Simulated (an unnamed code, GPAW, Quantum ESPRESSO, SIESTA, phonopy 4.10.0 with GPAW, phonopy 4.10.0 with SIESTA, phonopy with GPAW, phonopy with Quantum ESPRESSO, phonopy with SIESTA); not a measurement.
# NaCl (Fm-3m): zone-centre modes from displaced atoms, part 2 of 2

Wanted: relaxed cell and Γ modes of NaCl (Fm-3m), from more than one program.

Quantum ESPRESSO 7.5; DFT LDA, plane waves, GBRV ultrasoft pseudopotentials (first level; the others are named where they enter).

So far, highest optical zone-centre mode (no LO-TO term) (cm⁻¹): step 5 (force constants by phonopy, Quantum ESPRESSO LDA (own cell)) 189.

The database entry behind the starting cell differs from later determinations by our own check (an axis about 0.4 % short against later determinations), so it need not match the best structure at ambient conditions.

**8. Force constants by phonopy, GPAW LDA (own cell)**

Level of this step: DFT LDA, scalar-relativistic, plane waves, GPAW PAW setups (phonopy 4.10.0 with GPAW).

Input file phonons.py:

```python
import numpy as np
import phonopy

ph = phonopy.load('phonopy_disp.yaml', produce_fc=False, is_nac=False)
f = np.load('forces.npy')
ph.forces = f - f.mean(axis=1, keepdims=True)
ph.produce_force_constants()
ph.symmetrize_force_constants()
ph.run_qpoints([[0, 0, 0]])
print('THz', np.round(ph.qpoints.frequencies[0], 3))
ph.set_irreps([0, 0, 0], degeneracy_tolerance=0.05)
ph.show_irreps()
```

Run with:

```
python phonons.py
```

What it wrote:

```text
THz [-0.     0.     0.     5.639  5.639  5.639]

-------------------------------
  Irreducible representations
-------------------------------
q-point: [0. 0. 0.]
Point group: m-3m
Point group at q-point: m-3m

Original rotation matrices:

     1         2         3         4         5         6
 --------  --------  --------  --------  --------  --------
  1  0  0  -1  0  0   1  1  1  -1 -1 -1   0  1  0   0 -1  0
  0  1  0   0 -1  0   0  0 -1   0  0  1   1  0  0  -1  0  0
  0  0  1   0  0 -1  -1  0  0   1  0  0  -1 -1 -1   1  1  1

     7         8         9        10        11        12
 --------  --------  --------  --------  --------  --------
  0  0 -1   0  0  1  -1 -1 -1   1  1  1   0 -1  0   0  1  0
  1  1  1  -1 -1 -1   0  0  1   0  0 -1  -1  0  0   1  0  0
  0 -1  0   0  1  0   0  1  0   0 -1  0   0  0 -1   0  0  1

    13        14        15        16        17        18
 --------  --------  --------  --------  --------  --------
  0  0  1   0  0 -1  -1  0  0   1  0  0   0  0  1   0  0 -1
 -1 -1 -1   1  1  1   0 -1  0   0  1  0   1  0  0  -1  0  0
  1  0  0  -1  0  0   1  1  1  -1 -1 -1   0  1  0   0 -1  0

    19        20        21        22        23        24
 --------  --------  --------  --------  --------  --------
 -1  0  0   1  0  0  -1 -1 -1   1  1  1   0 -1  0   0  1  0
  1  1  1  -1 -1 -1   0  1  0   0 -1  0   0  0 -1   0  0  1
  0  0 -1   0  0  1   1  0  0  -1  0  0   1  1  1  -1 -1 -1

    25        26        27        28        29        30
 --------  --------  --------  --------  --------  --------
  0  1  0   0 -1  0   0  0 -1   0  0  1   1  0  0  -1  0  0
 -1 -1 -1   1  1  1   0 -1  0   0  1  0   0  0  1   0  0 -1
  0  0  1   0  0 -1  -1  0  0   1  0  0  -1 -1 -1   1  1  1

    31        32        33        34        35        36
 --------  --------  --------  --------  --------  --------
  1  1  1  -1 -1 -1   0  1  0   0 -1  0   0  0 -1   0  0  1
[...]
37        38        39        40        41        42
 --------  --------  --------  --------  --------  --------
[...]
43        44        45        46        47        48
 --------  --------  --------  --------  --------  --------
[...]
Transformation matrix:

 0.000  0.500  0.500
 0.500  0.000  0.500
 0.500  0.500  0.000

Rotation matrices after transformation matrix:

     E         i        C4        S4       C4^2       sgh
 --------  --------  --------  --------  --------  --------
[...]
C4        S4       C4^2       sgh       C2        sgd
 --------  --------  --------  --------  --------  --------
[...]
C4^2       sgh       C2        sgd       C3        S6
 --------  --------  --------  --------  --------  --------
[...]
C2        sgd       C3        S6        C4        S4
 --------  --------  --------  --------  --------  --------
[...]
C3        S6        C2        sgd       C3        S6
 --------  --------  --------  --------  --------  --------
[...]
C4        S4        C3        S6        C4        S4
 --------  --------  --------  --------  --------  --------
[...]
0  1  0   0 -1  0   0  0  1   0  0 -1   0  0  1   0  0 -1
  1  0  0  -1  0  0   1  0  0  -1  0  0   0 -1  0   0  1  0

    C3        S6        C2        sgd       C3        S6
 --------  --------  --------  --------  --------  --------
  0 -1  0   0  1  0  -1  0  0   1  0  0   0 -1  0   0  1  0
  0  0  1   0  0 -1   0  0  1   0  0 -1   0  0 -1   0  0  1
 -1  0  0   1  0  0   0  1  0   0 -1  0   1  0  0  -1  0  0

    C2        sgd       C3        S6        C4        S4
 --------  --------  --------  --------  --------  --------
 -1  0  0   1  0  0   0  1  0   0 -1  0   1  0  0  -1  0  0
  0  0 -1   0  0  1   0  0 -1   0  0  1   0  0 -1   0  0  1
  0 -1  0   0  1  0  -1  0  0   1  0  0   0  1  0   0 -1  0

Character table:

  1 (  -0.000): T1u
    ( 3,   0.0) ( 3, 180.0) ( 1,   0.0) ( 1, 180.0) ( 1, 180.0) ( 1,   0.0)
    ( 1,   0.0) ( 1, 180.0) ( 1, 180.0) ( 1,   0.0) ( 1, 180.0) ( 1,   0.0)
    ( 1, 180.0) ( 1,   0.0) ( 1, 180.0) ( 1,   0.0) ( 0,   0.0) ( 0,   0.0)
    ( 1, 180.0) ( 1,   0.0) ( 0,   0.0) ( 0,   0.0) ( 1,   0.0) ( 1, 180.0)
    ( 0,   0.0) ( 0,   0.0) ( 1, 180.0) ( 1,   0.0) ( 0,   0.0) ( 0,   0.0)
    ( 1,   0.0) ( 1, 180.0) ( 0,   0.0) ( 0,   0.0) ( 1,   0.0) ( 1, 180.0)
    ( 0,   0.0) ( 0,   0.0) ( 1, 180.0) ( 1,   0.0) ( 0,   0.0) ( 0,   0.0)
    ( 1, 180.0) ( 1,   0.0) ( 0,   0.0) ( 0,   0.0) ( 1,   0.0) ( 1, 180.0)

  4 (   5.639): T1u
    ( 3,   0.0) ( 3, 180.0) ( 1,   0.0) ( 1, 180.0) ( 1, 180.0) ( 1,   0.0)
    ( 1,   0.0) ( 1, 180.0) ( 1, 180.0) ( 1,   0.0) ( 1, 180.0) ( 1,   0.0)
    ( 1, 180.0) ( 1,   0.0) ( 1, 180.0) ( 1,   0.0) ( 0,   0.0) ( 0,   0.0)
    ( 1, 180.0) ( 1,   0.0) ( 0,   0.0) ( 0,   0.0) ( 1,   0.0) ( 1, 180.0)
    ( 0,   0.0) ( 0,   0.0) ( 1, 180.0) ( 1,   0.0) ( 0,   0.0) ( 0,   0.0)
    ( 1,   0.0) ( 1, 180.0) ( 0,   0.0) ( 0,   0.0) ( 1,   0.0) ( 1, 180.0)
    ( 0,   0.0) ( 0,   0.0) ( 1, 180.0) ( 1,   0.0) ( 0,   0.0) ( 0,   0.0)
    ( 1, 180.0) ( 1,   0.0) ( 0,   0.0) ( 0,   0.0) ( 1,   0.0) ( 1, 180.0)
```

Numbers from this step:

| Property | Result |
| --- | --- |
| highest optical zone-centre mode (no LO-TO term) | 188.1 cm⁻¹ |
| lowest optical zone-centre mode | 188.1 cm⁻¹ |

No LO-TO term; unit eigenvectors of the mass-weighted matrix. Modes at Γ, with each element's share of the kinetic energy:

```csv
mode,frequency (cm⁻¹),symmetry,Na %,Cl %
1,0.0,T1u,39,61
2,0.0,T1u,39,61
3,0.0,T1u,39,61
4,188.1,T1u,61,39
5,188.1,T1u,61,39
6,188.1,T1u,61,39
```

The highest optical mode goes from 189.1 cm⁻¹ in the first level to 188.1 cm⁻¹ in its own cell, of the same volume.

**9. Side by side: Quantum ESPRESSO LDA GBRV ultrasoft 45 (own cell) and GPAW LDA 650 (own cell)**

Modes are matched by rank at each shared wavevector, so modes of unlike symmetry can be paired where their order differs.

Worked out from the results:

- root-mean-square difference: 0.97 cm⁻¹
- largest difference: 0.97 cm⁻¹

Mode numbers are those of the first run; the acoustic modes at Γ are left out. Frequencies side by side, by row:

```csv
q (reciprocal lattice),mode,Quantum ESPRESSO LDA GBRV ultrasoft 45 (own cell) (cm⁻¹),GPAW LDA 650 (own cell) (cm⁻¹)
0 0 0,4,189.1,188.1
0 0 0,5,189.1,188.1
0 0 0,6,189.1,188.1
```

The largest difference on the solved modes is 0.97 cm⁻¹, 0.51 % of the first level's highest frequency.

**10. The level's own cell, SIESTA LDA DZP**

A level has its own equilibrium cell, which is sought here; levels that aren't relaxed below take the first one's cell. Strictly confined atomic orbitals (DZP) keep the basis small; forces then carry an error of the basis and a ripple from the real-space grid.

This step: DFT LDA, numerical atomic orbitals (DZP), PseudoDojo norm-conserving pseudopotentials converted to PSML (SIESTA 5.4.2).

Input file relax.py:

```python
import os
import numpy as np
from ase.io import read, write
from ase.units import Rydberg
from ase.calculators.siesta import Siesta
from ase.calculators.siesta.parameters import Species
from ase.constraints import FixSymmetry
from ase.optimize import BFGS
from ase.filters import FrechetCellFilter

def calculator(label):
    return Siesta(label='siesta', directory=label, command='mpirun -n 4 siesta < PREFIX.fdf > PREFIX.out', xc='PW92', basis_set='DZP',
                  energy_shift=0.005 * Rydberg, mesh_cutoff=800 * Rydberg, spin='non-polarized', pseudo_path=os.path.abspath('pseudo'), symlink_pseudos=True,
                  species=[Species(symbol=e, basis_set='DZP', pseudopotential=e + '.psml') for e in ['Na', 'Cl']],
                  fdf_arguments={'kgrid.MonkhorstPack': ['8 0 0 0.0', '0 8 0 0.0', '0 0 8 0.0'], 'SCF.DM.Tolerance': 1e-6, 'MaxSCFIterations': 200, 'SCF.MustConverge': True,
                                 'ElectronicTemperature': '0.01 eV', 'SCF.Mixer.Weight': 0.2, 'SCF.Mixer.History': 8, 'Diag.ParallelOverK': True,
                                 'Grid.CellSampling': ['0.5 0.5 0.0', '0.5 0.0 0.5', '0.0 0.5 0.5']})

atoms = read('POSCAR')
atoms.set_constraint(FixSymmetry(atoms, symprec=1e-3))
atoms.calc = calculator('relax')
opt = BFGS(FrechetCellFilter(atoms), trajectory='relax.traj')
if not opt.run(fmax=0.002, steps=80):
    raise RuntimeError('relaxation not converged')
print('cell', atoms.cell.cellpar().round(4), 'volume per atom', round(atoms.get_volume() / len(atoms), 4))
```

Input file POSCAR:

```
Na Cl
 1.0000000000000000
     0.0000000000000000    2.7365203999999999    2.7365203999999999
     2.7365203999999999    0.0000000000000000    2.7365203999999999
     2.7365203999999999    2.7365203999999999    0.0000000000000000
 Na  Cl 
   1   1
Direct
  0.0000000000000000  0.0000000000000000 -0.0000000000000000
  0.5000000000000000  0.5000000000000000  0.5000000000000000
```

Run with:

```
python relax.py
```

What it wrote:

```text
[clock times left out]
Step          Energy          fmax
BFGS:    0    -1690.623110        0.004092
BFGS:    1    -1690.623111        0.003753
BFGS:    2    -1690.623115        0.000342
cell [ 3.8687  3.8687  3.8687 60.     60.     60.    ] volume per atom 20.4709
```

No atom moved by 0.005 Å in the relaxation.

Numbers from this step:

- volume per atom: 20.47 Å³

Its volume is 0.1 % below that of the first level.

**11. Displaced cells, SIESTA LDA DZP (own cell)**

Input file forces.py:

```python
import os
import numpy as np
from ase.io import read, write
from ase.units import Rydberg
from ase.calculators.siesta import Siesta
from ase.calculators.siesta.parameters import Species
from glob import glob

def calculator(label):
    return Siesta(label='siesta', directory=label, command='mpirun -n 4 siesta < PREFIX.fdf > PREFIX.out', xc='PW92', basis_set='DZP',
                  energy_shift=0.005 * Rydberg, mesh_cutoff=800 * Rydberg, spin='non-polarized', pseudo_path=os.path.abspath('pseudo'), symlink_pseudos=True,
                  species=[Species(symbol=e, basis_set='DZP', pseudopotential=e + '.psml') for e in ['Na', 'Cl']],
                  fdf_arguments={'kgrid.MonkhorstPack': ['8 0 0 0.0', '0 8 0 0.0', '0 0 8 0.0'], 'SCF.DM.Tolerance': 1e-6, 'MaxSCFIterations': 200, 'SCF.MustConverge': True,
                                 'ElectronicTemperature': '0.01 eV', 'SCF.Mixer.Weight': 0.2, 'SCF.Mixer.History': 8, 'Diag.ParallelOverK': True,
                                 'Grid.CellSampling': ['0.5 0.5 0.0', '0.5 0.0 0.5', '0.0 0.5 0.5']})

forces = []
for name in sorted(glob('POSCAR-*')):
    atoms = read(name, format='vasp')
    atoms.calc = calculator(name.replace('POSCAR', 'disp'))
    forces.append(atoms.get_forces())
    print(name, 'energy', round(atoms.get_potential_energy(), 6), 'eV  largest force', round(float(abs(forces[-1]).max()), 5), 'eV/A', flush=True)
np.save('forces.npy', np.array(forces))
```

Input file POSCAR:

```
Na Cl
 1.0000000000000000
     0.0000000000000000    2.7355567000000018    2.7355567000000001
     2.7355566999999996    0.0000000000000000    2.7355566999999996
     2.7355566999999996    2.7355567000000014    0.0000000000000000
 Na  Cl 
   1   1
Direct
  0.0000000000000000  0.0000000000000000 -0.0000000000000000
  0.4999999999999999  0.4999999999999999  0.5000000000000001
```

Input file displace.py:

```python
import phonopy
from phonopy.interface.calculator import read_crystal_structure, write_supercells_with_displacements

cell, info = read_crystal_structure('POSCAR', interface_mode='vasp')
ph = phonopy.Phonopy(cell, supercell_matrix=[1, 1, 1], primitive_matrix='P')
ph.generate_displacements(distance=0.02)
write_supercells_with_displacements('vasp', ph.supercell, ph.supercells_with_displacements)
ph.save('phonopy_disp.yaml')
print(len(ph.supercells_with_displacements), 'displaced supercells of', len(ph.supercell), 'atoms')
```

Run with:

```
python displace.py
python forces.py
```

What it wrote:

```text
POSCAR-001 energy -1690.622712 eV  largest force 0.02833 eV/A
POSCAR-002 energy -1690.622716 eV  largest force 0.02834 eV/A
```

Worked out from the results:

```
net force left over, by displaced cell : 5.00e-5, 2.00e-5 eV/Å
```

The largest force component is 0.028 eV/Å.

**12. Force constants by phonopy, SIESTA LDA DZP (own cell)**

phonons.py is that of step 8.

Run with:

```
python phonons.py
```

What it wrote:

```text
THz [0.    0.    0.    5.925 5.925 5.925]

-------------------------------
  Irreducible representations
-------------------------------
q-point: [0. 0. 0.]
Point group: m-3m
Point group at q-point: m-3m

Original rotation matrices:

     1         2         3         4         5         6
 --------  --------  --------  --------  --------  --------
  1  0  0  -1  0  0   1  1  1  -1 -1 -1   0  1  0   0 -1  0
  0  1  0   0 -1  0   0  0 -1   0  0  1   1  0  0  -1  0  0
  0  0  1   0  0 -1  -1  0  0   1  0  0  -1 -1 -1   1  1  1

     7         8         9        10        11        12
 --------  --------  --------  --------  --------  --------
[...]
13        14        15        16        17        18
 --------  --------  --------  --------  --------  --------
[...]
37        38        39        40        41        42
[...]
43        44        45        46        47        48
[...]
Transformation matrix:

 0.000  0.500  0.500
 0.500  0.000  0.500
 0.500  0.500  0.000

Rotation matrices after transformation matrix:

[...]
C4        S4       C4^2       sgh       C2        sgd
[...]
C4^2       sgh       C2        sgd       C3        S6
[...]
C2        sgd       C3        S6        C4        S4
[...]
C3        S6        C2        sgd       C3        S6
[...]
C4        S4        C3        S6        C4        S4
[...]
C3        S6        C2        sgd       C3        S6
 --------  --------  --------  --------  --------  --------
[...]
C2        sgd       C3        S6        C4        S4
 --------  --------  --------  --------  --------  --------
[...]
0  0 -1   0  0  1   0  0 -1   0  0  1   0  0 -1   0  0  1
  0 -1  0   0  1  0  -1  0  0   1  0  0   0  1  0   0 -1  0

Character table:

  1 (  -0.000): T1u
    ( 3,   0.0) ( 3, 180.0) ( 1,   0.0) ( 1, 180.0) ( 1, 180.0) ( 1,   0.0)
    ( 1,   0.0) ( 1, 180.0) ( 1, 180.0) ( 1,   0.0) ( 1, 180.0) ( 1,   0.0)
    ( 1, 180.0) ( 1,   0.0) ( 1, 180.0) ( 1,   0.0) ( 0,   0.0) ( 0,   0.0)
[...]
4 (   5.925): T1u
[...]
( 0,   0.0) ( 0,   0.0) ( 1, 180.0) ( 1,   0.0) ( 0,   0.0) ( 0,   0.0)
    ( 1, 180.0) ( 1,   0.0) ( 0,   0.0) ( 0,   0.0) ( 1,   0.0) ( 1, 180.0)
```

Worked out from the results:

```
highest optical zone-centre mode (no LO-TO term) : 197.6 cm⁻¹
lowest optical zone-centre mode                  : 197.6 cm⁻¹
```

No LO-TO term; unit eigenvectors of the mass-weighted matrix. Modes at Γ, with each element's share of the kinetic energy:

```csv
mode,frequency (cm⁻¹),symmetry,Na %,Cl %
1,0.0,T1u,39,61
2,0.0,T1u,39,61
3,0.0,T1u,39,61
4,197.6,T1u,61,39
5,197.6,T1u,61,39
6,197.6,T1u,61,39
```

The highest optical mode goes from 189 cm⁻¹ in the first level to 198 cm⁻¹, in a cell 0.1 % smaller, which alone would push it that way.

**13. Side by side: Quantum ESPRESSO LDA GBRV ultrasoft 45 (own cell) and SIESTA LDA DZP (own cell)**

Numbers from this step:

```yaml
root_mean_square_difference: 8.55 cm⁻¹
largest_difference: 8.55 cm⁻¹
```

Optical modes, paired by symmetry label. Frequencies side by side, by row:

```csv
q (reciprocal lattice),mode,Quantum ESPRESSO LDA GBRV ultrasoft 45 (own cell) (cm⁻¹),SIESTA LDA DZP (own cell) (cm⁻¹)
0 0 0,4,189.1,197.6
0 0 0,5,189.1,197.6
0 0 0,6,189.1,197.6
```

The largest difference on the solved modes is 8.6 cm⁻¹, 4.5 % of the first level's highest frequency, on a mode that goes from 189 to 198 cm⁻¹.

**14. All levels side by side**

Results are set side by side.

Optical modes at the zone centre, no LO-TO term. Levels:

```csv
level,volume (Å³/atom),highest (cm⁻¹),median (cm⁻¹),lowest optical (cm⁻¹),imaginary modes
Quantum ESPRESSO LDA GBRV ultrasoft 45 (own cell),20.49,189.1,189.1,189.1,0
GPAW LDA 650 (own cell),20.49,188.1,188.1,188.1,0
SIESTA LDA DZP (own cell),20.47,197.6,197.6,197.6,0
```

The highest mode spans 188.1 to 197.6 cm⁻¹ over the rows.

**15. Outcome**

- space group after relaxation: Fm-3m
- highest and lowest optical mode, Quantum ESPRESSO LDA GBRV ultrasoft 45 (own cell): 189 and 189 cm⁻¹
- highest and lowest optical mode, GPAW LDA 650 (own cell): 188 and 188 cm⁻¹
- highest and lowest optical mode, SIESTA LDA DZP (own cell): 198 and 198 cm⁻¹
- highest optical zone-centre mode (no LO-TO term) (first level): 189.1 cm⁻¹

With Quantum ESPRESSO LDA the optical modes of NaCl at the zone centre lie at 189 cm⁻¹, so it is stable at Γ. Without the LO-TO term the highest polar mode is the transverse one. Each in its own relaxed cell, GPAW LDA 650 misses Quantum ESPRESSO LDA GBRV ultrasoft 45 by 0.51 %, and SIESTA LDA DZP, the farthest, misses it by 4.5 % of its highest frequency (root mean square). GPAW LDA 650 (own cell) and SIESTA LDA DZP (own cell) stand 5.0 % apart by the same measure. Where modes are paired by rank, a crossing of modes can hide larger changes than these shares show. No row of the table has an imaginary mode at the zone centre; other wavevectors were not solved. No LO-TO term was added to the displaced-cell results, so polar modes near Γ lack their splitting. These are harmonic frequencies at zero temperature: anharmonic shifts and linewidths and thermal expansion are left out. The unnamed code's run uses PAW files made for PBE under another functional.

[Host names and launcher messages were left out of these logs when they were recorded.]

[Logs are printed without paths, hosts, clocks, repeated set-up lines and the standing remarks that a program may print on its own settings, such as how far it seeks lower states.]

[Hosts, paths, dates, database ids (printed as entryN), source tags and the programs' standing remarks are cut or masked in the printed files.]
